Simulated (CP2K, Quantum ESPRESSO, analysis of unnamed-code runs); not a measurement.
**RbCl (Fm-3m):H_Cl, a ladder of methods on one cell (CP2K)**

Question: at which Fermi levels does H_Cl in RbCl (Fm-3m) change its charge, and how much of the answer depends on the basis and the functional? The model is a cell of 64 host atoms with 1 Cl taken out and 1 H put in.

Calculated with CP2K 2026.2; CP2K Gaussian and plane waves DFT, PBEsol, SR-DZVP basis, GTH potentials; charged supercells in a uniform background, point-charge correction with alignment at far sites; energies and band edges count from a defect-free reference that was run again at each level.

## 1. Starting point

The cell holds 64 atoms: 32 Rb, 31 Cl and 1 H. Cell: a = 13.235 Å, b = 13.235 Å, c = 13.235 Å, α = 90.0°, β = 90.0°, γ = 90.0°. It derives from RbCl (space group Fm-3m). Nearest the centre at fractional (0.250, 0.500, 0.499): H31 at 0.00 Å, Rb12 at 3.30 Å, Rb28 at 3.30 Å, Rb27 at 3.30 Å, Rb25 at 3.30 Å, Rb19 at 3.30 Å, Rb57 at 3.31 Å, Cl21 at 4.65 Å.

Screening for the image-charge correction: ε∞ = 2.39, ε0 = 5.39, from a response run on this crystal (DFPT, PBEsol, Quantum ESPRESSO) at that run's own cell.

The cell's shortest repeat is 13.2 Å.

The lattice is that of the generated start and is not relaxed at this level, so the cell is under some stress. The defect cells started from host positions that belonged to a slightly different cell and were relaxed from there (far atoms can keep part of that offset, which is not corrected); the defect-free reference was therefore run again, with its atoms relaxed in this cell from the symmetric sites after random displacements of about 0.02 Å, and all energies, band edges, site potentials and the largest displacements by state count from it. The distances above are those of the first positions.

## 2. Band edges

Levels are counted from the valence top, which comes from the defect-free supercell, zone centre alone; the energy of the host comes from the defect-free supercell at the defects' own k-points, so that the host's part of the sampling error cancels.

The reference run again (same program, basis, grids and k-point as the defect cells; input and log not shown here) gives a total energy of -34055.305 eV, 0.013 eV below the mismatched cell, a highest filled level at -0.180 eV and a lowest empty one at 4.537 eV on its own zero.

The gap at this level is 4.72 eV.

Test of the sampling: at the zone centre alone the host's energy lies 7 meV an atom above its value on a dense mesh of the primitive cell, both taken in plane waves, close enough for the relaxations.

## 3. Relaxing each charge state

Each state starts from the atoms near the defect displaced at random, so that no symmetry of the ideal site is imposed. An odd electron count needs spin polarisation, and the total moment is held fixed to keep the state apart from its neighbours in spin. Charge +1 is shown in full.

Contents of defect.inp:

```
&GLOBAL
  PROJECT defect
  RUN_TYPE GEO_OPT
  PRINT_LEVEL LOW
&END GLOBAL
&FORCE_EVAL
  METHOD QS
  &DFT
    BASIS_SET_FILE_NAME BASIS_MOLOPT
    POTENTIAL_FILE_NAME GTH_POTENTIALS
    UKS T
    MULTIPLICITY 2
    CHARGE 1
    &MGRID
      CUTOFF 500
      REL_CUTOFF 45
      NGRIDS 5
    &END MGRID
    &QS
      METHOD GPW
      EPS_DEFAULT 1.0E-10
      EXTRAPOLATION USE_PREV_P
    &END QS
    &SCF
      SCF_GUESS ATOMIC
      EPS_SCF 1.0E-5
      MAX_SCF 150
      ADDED_MOS 16 16
      CHOLESKY OFF
      EPS_EIGVAL 1.0E-7
      &DIAGONALIZATION ON
        ALGORITHM STANDARD
      &END DIAGONALIZATION
      &MIXING ON
        METHOD BROYDEN_MIXING
        ALPHA 0.2
        BETA 1.5
        NBUFFER 8
      &END MIXING
      &SMEAR ON
        METHOD FERMI_DIRAC
        ELECTRONIC_TEMPERATURE [K] 116.045
        FIXED_MAGNETIC_MOMENT 1
      &END SMEAR
    &END SCF
    &XC
      &XC_FUNCTIONAL
        &GGA_X_PBE_SOL
        &END GGA_X_PBE_SOL
        &GGA_C_PBE_SOL
        &END GGA_C_PBE_SOL
      &END XC_FUNCTIONAL
    &END XC
    &PRINT
      &KPOINTS ON
      &END KPOINTS
      &MULLIKEN ON
        &EACH
          QS_SCF 0
          GEO_OPT 0
          CELL_OPT 0
          MD 0
        &END EACH
        ADD_LAST NUMERIC
      &END MULLIKEN
      &MO ON
        ENERGIES T
        OCCUPATION_NUMBERS T
        &EACH
          QS_SCF 0
          GEO_OPT 0
          CELL_OPT 0
          MD 0
        &END EACH
        ADD_LAST NUMERIC
      &END MO
      &E_DENSITY_CUBE ON
        STRIDE 2 2 2
        &EACH
          QS_SCF 0
          GEO_OPT 0
          CELL_OPT 0
          MD 0
        &END EACH
        ADD_LAST NUMERIC
      &END E_DENSITY_CUBE
      &V_HARTREE_CUBE ON
        STRIDE 2 2 2
        &EACH
          QS_SCF 0
          GEO_OPT 0
          CELL_OPT 0
          MD 0
        &END EACH
        ADD_LAST NUMERIC
      &END V_HARTREE_CUBE
    &END PRINT
  &END DFT
  &SUBSYS
    &CELL
      A 13.2348292000 0.0000000000 0.0000000000
      B 0.0000000000 13.2348292000 0.0000000000
      C 0.0000000000 0.0000000000 13.2348292000
      PERIODIC XYZ
    &END CELL
    &COORD
      Rb  0.0063094031 0.0195878406 0.0080882937
      Rb  0.0217664031 3.3231698406 3.3192012938
      Rb  3.3171284031 0.0148568406 3.3083212937
      Rb  3.3043524031 3.3149748406 0.0090852937
      Cl  0.0223204031 0.0220358406 3.3083162937
      Cl  -0.0019015969 3.3264948406 0.0168842937
      Cl  3.3068024031 0.0093818406 0.0091662937
      Cl  3.3241344031 3.3139478406 3.3156672937
      Rb  0.0101614031 0.0072098406 6.6044682938
      Rb  0.0151894031 3.3056358406 9.9192242938
      Rb  3.3138034031 0.0111638406 9.9127002937
      Rb  3.2834559278 3.2994345936 6.6475193625
      Cl  0.0150824031 0.0024518406 9.9123062937
      Cl  0.0183154031 3.3055718406 6.6192532937
      Cl  3.3083584031 0.0141678406 6.6089122938
      Cl  3.3166754031 3.3102908406 9.9190432938
      Rb  0.0133574031 6.6206948406 0.0251192937
      Rb  0.0084544031 9.9255068406 3.3051562938
      Rb  3.2913342802 6.6372062134 3.2676597134
      Rb  3.3034234031 9.9164048406 -0.0045367063
      Cl  0.0150834031 6.6241808406 3.3243282938
      Cl  0.0017014031 9.9271168406 0.0088572937
      Cl  3.3174014031 6.6139798406 0.0025932937
      Cl  3.3063674031 9.9186118406 3.2977262937
      Rb  0.0111689253 6.6163099283 6.6743173923
      Rb  0.0140924031 9.9076578406 9.9071632938
      Rb  3.2969295935 6.6423387778 9.9434190872
      Rb  3.3320374600 9.8774550411 6.5916490517
      Cl  0.0162234031 6.6062938406 9.9272862938
      Cl  0.0030784031 9.9065838406 6.6077942938
      H   3.2647182714 6.6011333588 6.5830033308
      Cl  3.3205574031 9.9090758406 9.9033692937
      Rb  6.6053494031 -0.0048621594 0.0174772937
      Rb  6.6195784031 3.3100558406 3.3139392937
      Rb  9.9159914031 0.0226718406 3.3167882937
      Rb  9.9078494031 3.3131688406 0.0215222937
      Cl  6.6193904031 0.0088598406 3.3155972938
      Cl  6.6066674031 3.2955898406 0.0150542937
      Cl  9.9074244031 0.0121558406 0.0144372937
      Cl  9.9222804031 3.3282438406 3.3252192938
      Rb  6.6070914031 0.0130858406 6.6185442938
      Rb  6.6206124031 3.3032878406 9.9177612938
      Rb  9.9172724031 0.0050778406 9.9186772938
      Rb  9.9178524031 3.3161488406 6.6263382937
      Cl  6.6168554031 0.0052598406 9.9199862938
      Cl  6.6189104031 3.3140418406 6.6190522937
      Cl  9.9105454031 0.0164318406 6.6178342937
      Cl  9.9137224031 3.3098698406 9.9255922938
      Rb  6.6167794031 6.5966328406 0.0086432937
      Rb  6.6059344031 9.9109238406 3.3090892937
      Rb  9.9238564031 6.6228548406 3.3196532937
      Rb  9.9074624031 9.9147298406 0.0010492937
      Cl  6.6190074031 6.6152218406 3.3104722937
      Cl  6.6026374031 9.8970748406 0.0083622937
      Cl  9.9175814031 6.6144758406 0.0209262937
      Cl  9.9092324031 9.9318978406 3.3083962937
      Rb  6.6037621871 6.5664169600 6.6016849778
      Rb  6.6155614031 9.9043928406 9.9104232938
      Rb  9.9206264031 6.6070948406 9.9203642937
      Rb  9.9059764031 9.9193718406 6.6053302938
      Cl  6.6252444031 6.6072898406 9.9121732937
      Cl  6.6067444031 9.9164138406 6.6109352937
      Cl  9.9089354031 6.6167198406 6.6218412938
      Cl  9.9247104031 9.9111238406 9.9036942938
    &END COORD
    &KIND Rb
      BASIS_SET DZVP-MOLOPT-SR-GTH-q9
      POTENTIAL GTH-PBE-q9
    &END KIND
    &KIND Cl
      BASIS_SET DZVP-MOLOPT-SR-GTH-q7
      POTENTIAL GTH-PBE-q7
    &END KIND
    &KIND H
      BASIS_SET DZVP-MOLOPT-SR-GTH-q1
      POTENTIAL GTH-PBE-q1
    &END KIND
    &PRINT
      &ATOMIC_COORDINATES ON
      &END ATOMIC_COORDINATES
      &CELL ON
      &END CELL
    &END PRINT
  &END SUBSYS
  &PRINT
    &FORCES ON
    &END FORCES
  &END PRINT
&END FORCE_EVAL
&MOTION
  &GEO_OPT
    OPTIMIZER BFGS
    MAX_ITER 80
    MAX_FORCE [eV*angstrom^-1] 0.04
    RMS_FORCE [eV*angstrom^-1] 0.04
    MAX_DR 5.0E-2
    RMS_DR 3.0E-2
  &END GEO_OPT
  &PRINT
    &TRAJECTORY ON
    &END TRAJECTORY
    &CELL ON
    &END CELL
    &FORCES ON
    &END FORCES
    &RESTART OFF
    &END RESTART
    &RESTART_HISTORY OFF
    &END RESTART_HISTORY
  &END PRINT
&END MOTION
```

On the command line:

```sh
OMP_NUM_THREADS=1 cp2k.psmp -i defect.inp -o defect.out
```

Numbers of over 12 decimals in the logs are rounded to 6 here.

Log:

```text
CP2K| version string:                                       CP2K version 2026.2
 CP2K| Input file name                                                defect.inp

[...]
GLOBAL| Basis set file name                                        BASIS_MOLOPT
 GLOBAL| Potential file name                                      GTH_POTENTIALS
[...]
GLOBAL| Project name                                                     defect
 GLOBAL| Run type                                                        GEO_OPT
[...]
GLOBAL| Total number of message passing processes                             1
 GLOBAL| Number of threads for this process                                    1
[...]
CELL| Volume [angstrom^3]:                                          2318.221999
 CELL| Vector a [angstrom]:      13.235     0.000     0.000   |a| =    13.234829
 CELL| Vector b [angstrom]:       0.000    13.235     0.000   |b| =    13.234829
 CELL| Vector c [angstrom]:       0.000     0.000    13.235   |c| =    13.234829
 CELL| Angle (b,c), alpha [degree]:                                    90.000000
 CELL| Angle (a,c), beta  [degree]:                                    90.000000
 CELL| Angle (a,b), gamma [degree]:                                    90.000000
 CELL| Numerically orthorhombic:                                             YES
 CELL| Periodicity                                                           XYZ

[...]
TOTAL NUMBERS AND MAXIMUM NUMBERS

  Total number of            - Atomic kinds:                                   3
                             - Atoms:                                         64
                             - Shell sets:                                    64
                             - Shells:                                       350
                             - Primitive Cartesian functions:                353
                             - Cartesian basis functions:                    919
                             - Spherical basis functions:                    856

  Maximum angular momentum of- Orbital basis functions:                        2
                             - Local part of the GTH pseudopotential:          2
                             - Non-local part of the GTH pseudopotential:      3

 MODULE QUICKSTEP: ATOMIC COORDINATES IN ANGSTROM

   Atom Kind Element         X             Y             Z       Z(eff)     Mass
[... as in the input ...]

 SCF PARAMETERS         Density guess:                                    ATOMIC
                        --------------------------------------------------------
                        max_scf:                                             150
                        max_scf_history:                                       0
                        max_diis:                                              4
                        --------------------------------------------------------
                        eps_scf:                                        1.00E-05
                        eps_scf_history:                                0.00E+00
                        eps_diis:                                       1.00E-01
                        eps_eigval:                                     1.00E-07
                        --------------------------------------------------------
                        level_shift [a.u.]:                             0.000000
                        added MOs                                        16   16
                        --------------------------------------------------------
                        Mixing method:                            BROYDEN_MIXING
                                                charge density mixing in g-space
                        --------------------------------------------------------
                        Smear method:                                FERMI_DIRAC
                        Electronic temperature [K]:                        116.0
                        Electronic temperature [a.u.]:                  3.67E-04
                        Accuracy threshold:                             1.00E-10
                        Fixed magnetic moment set to:                        1.0
                        --------------------------------------------------------
                        No outer SCF

 BFGS| Use rational function optimization for step estimation:                NO
 BFGS| Use model Hessian for initial guess:                                  YES
 BFGS| Restart Hessian:                                                       NO
 BFGS| Trust radius:                                                       0.472

[...]
***                     STARTING GEOMETRY OPTIMIZATION                      ***
 ***                                   BFGS                                  ***
[...]
Extrapolation method: initial_guess

 Spin 1

 Number of electrons:                                                        253
 Number of occupied orbitals:                                                253
 Number of molecular orbitals:                                               269

 Spin 2

 Number of electrons:                                                        252
 Number of occupied orbitals:                                                252
[...]
***                    GEOMETRY OPTIMIZATION COMPLETED                      ***
[...]
write_final_structure: Optimization converged, writing XYZ file gladly:
  defect-FINAL-1_4.xyz

 write_final_structure: Optimization converged, writing CIF file gladly:
  defect-FINAL-1_4.cif

 write_final_structure: Done!

                    Reevaluating energy at the minimum

 Extrapolation method: previous_p

 Spin 1

 Number of electrons:                                                        253
 Number of occupied orbitals:                                                253
 Number of molecular orbitals:                                               269

 Spin 2

 Number of electrons:                                                        252
 Number of occupied orbitals:                                                252
 Number of molecular orbitals:                                               268

 Number of orbital functions:                                                856
 Number of independent orbital functions:                                    856

 SCF WAVEFUNCTION OPTIMIZATION

  Step     Update method    Convergence         Total energy    Change
  ------------------------------------------------------------------------------
     1 Broy./Diag. 0.20E+00     0.00001026     -1237.0498378294 -1.24E+03
     2 Broy./Diag. 0.20E+00     0.00000012     -1237.0498076465  3.02E-05

  *** SCF run converged in     2 steps ***

  Electronic density on regular grids:       -504.9999999998        0.0000000002
  Core density on regular grids:              505.9999999498       -0.0000000502
  Total charge density on r-space grids:        0.9999999500
  Total charge density g-space grids:           0.9999999500

  Overlap energy of the core charge distribution:               0.000000
  Self energy of the core charge distribution:              -2538.761154
  Core Hamiltonian energy:                                    571.590153
  Hartree energy:                                             938.591894
  Exchange-correlation energy:                               -208.470701
  Electronic entropic energy:                                  -0.000000
  Fermi energy:                                                 0.121280

  Total energy:                                             -1237.049808
  Total energy (extrapolated to T->0):                      -1237.049808

 MO| ALPHA EIGENVALUES AND OCCUPATION NUMBERS
 MO|
 MO|  Index      Eigenvalue [a.u.]        Eigenvalue [eV]             Occupation
 [... lower levels ...]
 MO|    244              -0.008462              -0.230254               1.000000
 MO|    245              -0.008207              -0.223323               1.000000
 MO|    246              -0.008197              -0.223065               1.000000
 MO|    247              -0.008182              -0.222651               1.000000
 MO|    248              -0.008116              -0.220855               1.000000
 MO|    249              -0.008082              -0.219936               1.000000
 MO|    250              -0.008081              -0.219883               1.000000
 MO|    251              -0.005654              -0.153855               1.000000
 MO|    252              -0.005631              -0.153224               1.000000
 MO|    253              -0.005602              -0.152428               1.000000
[...]
MO| Sum:                                                             253.000000
 MO| E(Fermi):            0.155167 a.u.          4.222309 eV
 MO| Band gap:            0.172486 a.u.          4.693585 eV

 MO| BETA EIGENVALUES AND OCCUPATION NUMBERS
 MO|
 MO|  Index      Eigenvalue [a.u.]        Eigenvalue [eV]             Occupation
 [... lower levels ...]
[...]
MO|    264               0.230675               6.276993               0.000000
 MO|    265               0.230815               6.280788               0.000000
 MO|    266               0.230966               6.284895               0.000000
 MO|    267               0.247198               6.726604               0.000000
 MO|    268               0.247222               6.727260               0.000000
 MO| Sum:                                                             252.000000
 MO| E(Fermi):            0.087394 a.u.          2.378109 eV
 MO| Band gap:            0.104709 a.u.          2.849285 eV

  Integrated spin density:                                          1.0000000000
  Integrated absolute spin density:                                 1.0069129270

 The sum of alpha and beta density is written in Cube    file format to the file:

 defect-ELECTRON_DENSITY-1_4.cube

 The spin density is written in Cube    file format to the file:

 defect-SPIN_DENSITY-1_4.cube

 !-----------------------------------------------------------------------------!
                     Mulliken Population Analysis

 #  Atom  Element  Kind  Atomic population (alpha,beta) Net charge  Spin moment
       1     Rb       1         4.222995     4.223434     0.553571    -0.000439
       2     Rb       1         4.219976     4.228405     0.551619    -0.008429
       3     Rb       1         4.219794     4.219739     0.560466     0.000055
       4     Rb       1         4.219699     4.219655     0.560646     0.000045
       5     Cl       2         3.767214     3.767211    -0.534426     0.000003
       6     Cl       2         3.767201     3.767198    -0.534399     0.000003
       7     Cl       2         3.767698     3.767702    -0.535399    -0.000004
       8     Cl       2         3.766827     3.765202    -0.532029     0.001624
       9     Rb       1         4.219707     4.219653     0.560639     0.000054
      10     Rb       1         4.220553     4.228318     0.551129    -0.007764
[...]
60     Rb       1         4.219779     4.219725     0.560495     0.000054
      61     Cl       2         3.766867     3.765520    -0.532387     0.001348
      62     Cl       2         3.766864     3.765463    -0.532327     0.001402
      63     Cl       2         3.762978     3.763262    -0.526241    -0.000284
      64     Cl       2         3.767260     3.767257    -0.534517     0.000003
 # Total charge and spin      253.000000   252.000000     1.000000     1.000000

 !-----------------------------------------------------------------------------!

 ENERGY| Total FORCE_EVAL ( QS ) energy [hartree]          -1237.049808
```

It took 46 min on 1 thread of Arm Neoverse V2, shared host; peak memory 6.3 GiB.

The trajectory file begins after the first move, so step 0 below is not the start; the moves count from the displaced start. The last entry is the final structure solved once more.

Relaxation path:

```tsv
step	energy less that of the first step (eV)
0	0.0000
1	-0.2404
2	-0.2445
3	-0.2509
4	-0.2501
```

The atoms that moved most (Å):

```tsv
atom	dx	dy	dz	length
Rb28	-0.023	0.228	0.013	0.229
Rb25	-0.203	-0.001	-0.040	0.207
Rb57	0.196	0.039	0.013	0.200
Rb12	0.022	-0.183	-0.023	0.185
Rb27	0.015	-0.024	0.173	0.175
Rb19	0.017	-0.014	-0.155	0.156
Cl8	-0.010	0.068	0.066	0.095
Cl53	-0.068	0.000	0.061	0.091
```

Neighbours of H31 at the end:

```tsv
atom	distance (Å)
Rb25	3.452
Rb19	3.467
Rb12	3.484
Rb28	3.506
Rb27	3.537
Rb57	3.539
Cl21	4.511
Cl8	4.537
Cl14	4.542
Cl30	4.561
Cl24	4.587
Cl29	4.590
Cl53	4.596
```

Energies on the run's own zero. States near gap, by row:

```tsv
spin	k	band	energy (eV)	filled by count
up	0	249	-0.2199	1
up	0	250	-0.2199	1
up	0	251	-0.1539	1
up	0	252	-0.1532	1
up	0	253	-0.1524	1
up	0	254	4.541	0
up	0	255	5.558	0
up	0	256	5.561	0
up	0	257	5.562	0
down	0	248	-0.2198	1
down	0	249	-0.2197	1
down	0	250	-0.1538	1
down	0	251	-0.1531	1
down	0	252	-0.1523	1
down	0	253	2.697	0
down	0	254	4.667	0
down	0	255	5.672	0
down	0	256	5.675	0
```

(Part 1 of 2 ends here.)

[Logs are printed without paths, hosts, clocks, repeated set-up lines and the standing remarks that a program may print on its own settings, such as how far it seeks lower states.]

[Hosts, paths, dates, database ids (printed as entryN), source tags and the programs' standing remarks are cut or masked in the printed files.]

[For some hosts the program warned that the k-mesh of the response run may be too coarse for force constants and the static dielectric constant; such warnings are not shown here.]

[Charge tables in the logs are Mulliken or Hirshfeld populations, whose sizes and signs can differ; where basis functions stand at a vacancy, SIESTA counts their charge against the missing atom's valence.]

[In relaxation paths of CP2K, step 0 can be the structure after the first move, since the trajectory file begins there, and the last row can be the final structure solved once more.]

[This study's Quantum ESPRESSO runs used version 7.5.]
